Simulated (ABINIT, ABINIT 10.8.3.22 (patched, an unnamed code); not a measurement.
# NaF (Villiaumite): G0W0 on several meshes in ABINIT

Wanted: mesh dependence and cost of G0W0 for NaF (Villiaumite).

Calculated with ABINIT 10.8.3.22 (patched build); PBEsol and many-body steps on it, plane waves.

## 1. Starting point

It takes space group Fm-3m (No. 225, cubic). Conventional cell: a = 4.640 Å, b = 4.640 Å, c = 4.640 Å, α = 90.00°, β = 90.00°, γ = 90.00°. Nearest to Na lie 6 F at 2.32 Å. Nearest to F lie 6 Na at 2.32 Å. Farther neighbours and most contacts between anions are not listed.

The cell and positions come from the Crystallography Open Database and are kept as given unless a step says otherwise.

## 2. Empty states on the mesh, 4×4×4 mesh, 90 bands

This step: ABINIT 10.8.3.22 (patched build); DFT, PBEsol, plane waves, norm-conserving pseudopotentials.

The sums over transitions need many empty states on a uniform mesh; this step solves for them.

The input, run.abi:

```
acell 3*1.0 Angstrom
rprim 
  -0.000000000000 2.320000000000 2.320000000000
  2.320000000000 -0.000000000000 2.320000000000
  2.320000000000 2.320000000000 -0.000000000000
ntypat 2
znucl 11 9
natom 2
typat 1 2
xred 
  0.000000000000 0.000000000000 0.000000000000
  0.500000000000 0.500000000000 0.500000000000
pp_dirpath "pseudos"
pseudos "Na.upf, F.upf"
ecut 38
ngkpt 4 4 4
nshiftk 1
shiftk 0 0 0
kptopt 1
chksymbreak 0
iscf -2
irdden 1
istwfk *1
nband 90
nbdbuf 8
tolwfr 1e-09
nstep 60
prtvol 0
indata_prefix "in"
outdata_prefix "out"
tmpdata_prefix "tmp"
```

On the command line:

```sh
$ abinit run.abi > log
```

Numbers of over 12 decimals in the logs are rounded to 6 here.

The program printed:

```text
.Version 10.8.3.22 of ABINIT. v10.8.2 released Aug 2026.

 Symmetries : space group Fm -3 m (#225); Bravais cF (face-center cubic)
[... echo of the input left out ...]
== DATASET  1 ==================================================================
-   mpi_nproc: 1, omp_nthreads: -1 (-1 if OMP is not activated)

--- !DatasetInfo
iteration_state: {dtset: 1, }
dimensions: {natom: 2, nkpt: 8, mband: 90, nsppol: 1, nspinor: 1, nspden: 1, mpw: 1917, }
cutoff_energies: {ecut:  38.0, pawecutdg:  -1.0, }
[...]
4.26576    4.26576    4.26576    4.47887    4.47887    4.50510    4.50510    4.50510
   4.59000    4.60142    4.60142    4.60142    4.63970    4.63970    4.66159    4.70974
   4.70978    4.71025
 prteigrs : prtvol=0 or 1, do not print more k-points.

== END DATASET(S) ==============================================================
================================================================================

 -outvars: echo values of variables after computation  --------
            nband          90
             nkpt           8
          spgroup         225
 [... the other variables as echoed above ...]

 Calculation completed.
```

The job ended after 22 s (1 MPI rank of Arm Neoverse V2, shared host; peak memory 0.08 GiB).

Numbers from this step:

```
gap                                                           : 6.181 eV
k of the valence top                                          : 0, 0, 0
k of the conduction bottom                                    : 0, 0, 0
least direct gap                                              : 6.181 eV
k points computed                                             : 8
lowest point of the top converged band, above the valence top : 116.0911 eV
```

On this mesh the gap is 6.181 eV.

The density comes from a self-consistent run that is not shown.

## 3. Screening, 4×4×4 mesh, 38 bands, screening to 141.5 eV

The RPA dielectric matrix is built and inverted for each q.

This step: RPA screening on PBEsol, plane waves, norm-conserving pseudopotentials.

Edit run.abi of step 2 so:

```diff
@@ -20,10 +20,11 @@
 chksymbreak 0
-iscf -2
-irdden 1
 istwfk *1
-nband 90
-nbdbuf 8
-tolwfr 1e-09
-nstep 60
-prtvol 0
+occopt 1
+irdwfk 1
+optdriver 3
+nband 38
+ecuteps 5.2
+inclvkb 2
+awtr 1
+symchi 1
 indata_prefix "in"
```

On the command line:

```sh
$ abinit run.abi > log
```

The program printed:

```text
.Version 10.8.3.22 of ABINIT. v10.8.2 released Aug 2026.

 Symmetries : space group Fm -3 m (#225); Bravais cF (face-center cubic)
[... echo of the input left out ...]
== DATASET  1 ==================================================================
-   mpi_nproc: 1, omp_nthreads: -1 (-1 if OMP is not activated)

--- !DatasetInfo
iteration_state: {dtset: 1, }
dimensions: {natom: 2, nkpt: 8, mband: 38, nsppol: 1, nspinor: 1, nspden: 1, mpw: 1917, }
cutoff_energies: {ecut:  38.0, pawecutdg:  -1.0, }
electrons: {nelect:   1.60000000E+01, charge:   0.00000000E+00, occopt:   1.00000000E+00, tsmear:   1.00000000E-02, }

 SCREENING: Calculation of the susceptibility and dielectric matrices

 Based on a program developped by R.W. Godby, V. Olevano, G. Onida, and L. Reining.
 Incorporated in ABINIT by V. Olevano, G.-M. Rignanese, and M. Torrent.
.Using double precision arithmetic ; gwpc =  8

[... cell and pseudopotentials left out ...]
--------------------------------------------------------------------------------

 ==== K-mesh for the wavefunctions ====
 Number of points in the irreducible wedge :     8
[... list of points left out ...]
 Together with 48 symmetry operations and time-reversal symmetry
 yields    64 points in the full Brillouin Zone.

 ==== Q-mesh for the screening function ====
 Number of points in the irreducible wedge :     8
[... list of points left out ...]
 Together with 48 symmetry operations and time-reversal symmetry
 yields    64 points in the full Brillouin Zone.

 setmesh: FFT mesh size selected  =    24x   24x   24
          total number of points  =        13824

 vcoul_init : cutoff-mode = AUXILIARY_FUNCTION
 q-points for optical limit:   1
     1)      0.000010    0.000020    0.000030

- screening: taking advantage of time-reversal symmetry
- Maximum band index for partially occupied states nbvw = 8
- Remaining bands to be divided among processors   nbcw = 30
- Number of bands treated by each node ~30

 Number of electrons calculated from density =   16.0000; Expected =   16.0000
 average of density, n =  0.094936
 r_s =    1.3599
 omega_plasma =   29.7215 [eV]

 calculating chi0 at frequencies [eV] :
  1    0.000000E+00    0.000000E+00
  2    0.000000E+00    2.972147E+01

--------------------------------------------------------------------------------
  q-point number  1        q = ( 0.000000, 0.000000, 0.000000) [r.l.u.]
--------------------------------------------------------------------------------
[... chi0 elements left out ...]
 For q-point:  0.000010 0.000020 0.000030
  dielectric constant =   1.8165
  dielectric constant without local fields =   1.9044

  Average fulfillment of the sum rule on Im[epsilon] for q-point    1 :     34.06  [%]
[... wings left out ...]
  q-point number  2        q = ( 0.250000, 0.000000, 0.000000) [r.l.u.]
--------------------------------------------------------------------------------
[... chi0 elements left out ...]
  Average fulfillment of the sum rule on Im[epsilon] for q-point    2 :     50.71  [%]

 [... 6 further q-points ...]
```

It took 8.5 s on 1 MPI rank; peak memory 0.14 GiB.

This step gave:

* ε∞ with local fields, on this mesh, along the program's q direction: 1.817
* the same without local fields: 1.904
* plasma frequency: 29.72 eV
* plane waves in the screening matrix: 113

Local fields lower ε∞ by 5 %. On a Γ-centred mesh this coarse the value itself is usually too large, while a short band sum pulls it down.

## 4. 4×4×4

The self-energy is evaluated for the states that the input lists, and the levels follow from it, in one-shot runs by the linearised quasiparticle equation.

This step: G0W0 on PBEsol, plane waves, norm-conserving pseudopotentials.

Edit run.abi of step 3 so:

```diff
@@ -23,8 +23,15 @@
 irdwfk 1
-optdriver 3
+optdriver 4
 nband 38
+gwcalctyp 0
+ecutsigx 38
+symsigma 1
+nkptgw 1
+kptgw 
+  0.0000000000 0.0000000000 0.0000000000
+bdgw 
+  6 12
 ecuteps 5.2
-inclvkb 2
-awtr 1
-symchi 1
+irdscr 1
+ppmodel 1
 indata_prefix "in"
```

On the command line:

```sh
$ abinit run.abi > log
```

The program printed:

```text
.Version 10.8.3.22 of ABINIT. v10.8.2 released Aug 2026.

 Symmetries : space group Fm -3 m (#225); Bravais cF (face-center cubic)
[... echo of the input left out ...]
== DATASET  1 ==================================================================
-   mpi_nproc: 1, omp_nthreads: -1 (-1 if OMP is not activated)

--- !DatasetInfo
iteration_state: {dtset: 1, }
dimensions: {natom: 2, nkpt: 8, mband: 38, nsppol: 1, nspinor: 1, nspden: 1, mpw: 1917, }
cutoff_energies: {ecut:  38.0, pawecutdg:  -1.0, }
electrons: {nelect:   1.60000000E+01, charge:   0.00000000E+00, occopt:   1.00000000E+00, tsmear:   1.00000000E-02, }

 SIGMA: Calculation of the GW corrections

 Based on a program developped by R.W. Godby, V. Olevano, G. Onida, and L. Reining.
 Incorporated in ABINIT by V. Olevano, G.-M. Rignanese, and M. Torrent.
.Using double precision arithmetic ; gwpc =  8

[... cell and pseudopotentials left out ...]
--------------------------------------------------------------------------------

 ==== K-mesh for the wavefunctions ====
 Number of points in the irreducible wedge :     8
[... list of points left out ...]
 Together with 48 symmetry operations and time-reversal symmetry
 yields    64 points in the full Brillouin Zone.

 ==== Q-mesh for screening function ====
 Number of points in the irreducible wedge :     8
[... list of points left out ...]
 Together with 48 symmetry operations and time-reversal symmetry
 yields    64 points in the full Brillouin Zone.

 vcoul_init : cutoff-mode = AUXILIARY_FUNCTION
 q-points for optical limit:   1
     1)      0.000010    0.000020    0.000030
 setmesh: FFT mesh size selected  =    36x   36x   36
          total number of points  =        46656

 Number of electrons calculated from density =   16.0000; Expected =   16.0000
 average of density, n =  0.094936
 r_s =    1.3599
 omega_plasma =   29.7215 [eV]

 === KS Band Gaps ===
  >>>> For spin  1
   Minimum direct gap =   6.1803 [eV], located at k-point      :   0.0000  0.0000  0.0000
   Fundamental gap    =   6.1803 [eV], Top of valence bands at :   0.0000  0.0000  0.0000
                                       Bottom of conduction at :   0.0000  0.0000  0.0000
 SIGMA fundamental parameters:
 PLASMON POLE MODEL  1
 number of plane-waves for SigmaX                 1917
 number of plane-waves for SigmaC and W            113
 number of plane-waves for wavefunctions          1917
 number of bands                                    38
 number of independent spin polarizations            1
 number of spinorial components                      1
 number of k-points in IBZ                           8
 number of q-points in IBZ                           8
 number of symmetry operations                      48
 number of k-points in BZ                           64
 number of q-points in BZ                           64
 number of frequencies for dSigma/dE                 9
 frequency step for dSigma/dE [eV]                0.25
 number of omega for Sigma on real axis              0
 max omega for Sigma on real axis  [eV]           0.00
 zcut for avoiding poles [eV]                     0.10

 EPSILON^-1 parameters (SCR file):
 dimension of the eps^-1 matrix on file            113
 dimension of the eps^-1 matrix used               113
 number of plane-waves for wavefunctions          1917
 number of bands                                    38
 number of q-points in IBZ                           8
 number of frequencies                               2
 number of real frequencies                          1
 number of imag frequencies                          1

 matrix elements of self-energy operator (all in [eV])

 Perturbative Calculation

--- !SelfEnergy_ee
iteration_state: {dtset: 1, }
kpoint     : [   0.000,    0.000,    0.000, ]
spin       : 1
KS_gap     :    6.180
QP_gap     :   10.453
Delta_QP_KS:    4.273
data: !SigmaeeData |
     Band     E0 <VxcDFT>   SigX SigC(E0)      Z dSigC/dE  Sig(E)    E-E0       E
        6  -1.485 -22.214 -30.058   4.736   0.822  -0.216 -24.769  -2.555  -4.039
        7  -1.485 -22.214 -30.058   4.736   0.822  -0.216 -24.769  -2.555  -4.039
        8  -1.485 -22.214 -30.058   4.736   0.822  -0.216 -24.769  -2.555  -4.039
        9   4.696  -9.609  -5.258  -2.450   0.904  -0.106  -7.890   1.718   6.414
       10  17.416  -7.362  -2.141  -2.922   0.905  -0.104  -5.280   2.082  19.498
       11  17.416  -7.362  -2.141  -2.922   0.905  -0.104  -5.280   2.082  19.498
       12  17.416  -7.362  -2.141  -2.922   0.905  -0.104  -5.280   2.082  19.498

== END DATASET(S) ==============================================================
================================================================================

 -outvars: echo values of variables after computation  --------
           etotal      0.0000000000E+00
            nband          38
             nkpt           8
          spgroup         225
 [... the other variables as echoed above ...]

 Calculation completed.
```

It took 2.9 s on 1 MPI rank; peak memory 0.14 GiB.

This step gave:

- G0W0 gap on the points computed: 10.45 eV
- starting gap on the mesh: 6.181 eV
- k of the valence top: 0, 0, 0
- k of the conduction bottom: 0, 0, 0
- Z at the valence top: 0.822
- Z at the conduction bottom: 0.904
- least direct G0W0 gap on the computed points: 10.45 eV

The gap on the mesh goes from 6.18 eV to 10.45 eV, a correction of +4.27 eV.

## 5. Empty states on the mesh, 6×6×6 mesh, 42 bands

This step: DFT, PBEsol, plane waves, norm-conserving pseudopotentials.

Edit run.abi of step 4 so:

```diff
@@ -15,3 +15,3 @@
 ecut 38
-ngkpt 4 4 4
+ngkpt 6 6 6
 nshiftk 1
@@ -20,18 +20,10 @@
 chksymbreak 0
+iscf -2
+irdden 1
 istwfk *1
-occopt 1
-irdwfk 1
-optdriver 4
-nband 38
-gwcalctyp 0
-ecutsigx 38
-symsigma 1
-nkptgw 1
-kptgw 
-  0.0000000000 0.0000000000 0.0000000000
-bdgw 
-  6 12
-ecuteps 5.2
-irdscr 1
-ppmodel 1
+nband 42
+nbdbuf 4
+tolwfr 1e-09
+nstep 60
+prtvol 0
 indata_prefix "in"
```

On the command line:

```sh
$ abinit run.abi > log
```

The program printed:

```text
.Version 10.8.3.22 of ABINIT. v10.8.2 released Aug 2026.

 Symmetries : space group Fm -3 m (#225); Bravais cF (face-center cubic)
[... echo of the input left out ...]
== DATASET  1 ==================================================================
-   mpi_nproc: 1, omp_nthreads: -1 (-1 if OMP is not activated)

--- !DatasetInfo
iteration_state: {dtset: 1, }
dimensions: {natom: 2, nkpt: 16, mband: 42, nsppol: 1, nspinor: 1, nspden: 1, mpw: 1917, }
cutoff_energies: {ecut:  38.0, pawecutdg:  -1.0, }
[...]
1.71396    1.75774    1.86203    1.86203    1.88699    1.88699    1.88699    2.19636
   2.19636    2.32142    2.32142    2.32142    2.41339    2.41339    2.41339    2.59027
   2.59035    2.59102
 prteigrs : prtvol=0 or 1, do not print more k-points.

== END DATASET(S) ==============================================================
================================================================================

 -outvars: echo values of variables after computation  --------
            nband          42
             nkpt          16
          spgroup         225
 [... the other variables as echoed above ...]

 Calculation completed.
```

Run time: 15 s. Hardware: 1 MPI rank; peak memory 0.08 GiB.

This step gave:

```yaml
gap: 6.181 eV
k_of_the_valence_top: 0, 0, 0
k_of_the_conduction_bottom: 0, 0, 0
least_direct_gap: 6.181 eV
k_points_computed: 16
lowest_point_of_the_top_converged_band_above_the_valence_top: 61.9843 eV
```

On this mesh the gap is 6.181 eV.

(Part 1 of 2 ends here.)

[Paths, hosts, dates, memory and timing lines, banners, echoed tables and standing remarks are left out of the program output.]

[Logs are printed without paths, hosts, clocks, repeated set-up lines and the standing remarks that a program may print on its own settings, such as how far it seeks lower states.]

[Runs of the session that timed out or met a known fault of the program may be left out.]

[Hosts, paths, dates, database ids (printed as entryN), source tags and the programs' standing remarks are cut or masked in the printed files.]

[G0W0 gaps are taken among the corrected bands and points alone; a level outside them can change the order at an edge.]

[Where the unnamed code stands beside ABINIT at settings called matched, ABINIT's density can come from a denser mesh and the files from another edition; pairs whose starting gaps differed by over 0.03 eV were left out, so agreement reads better than it is.]
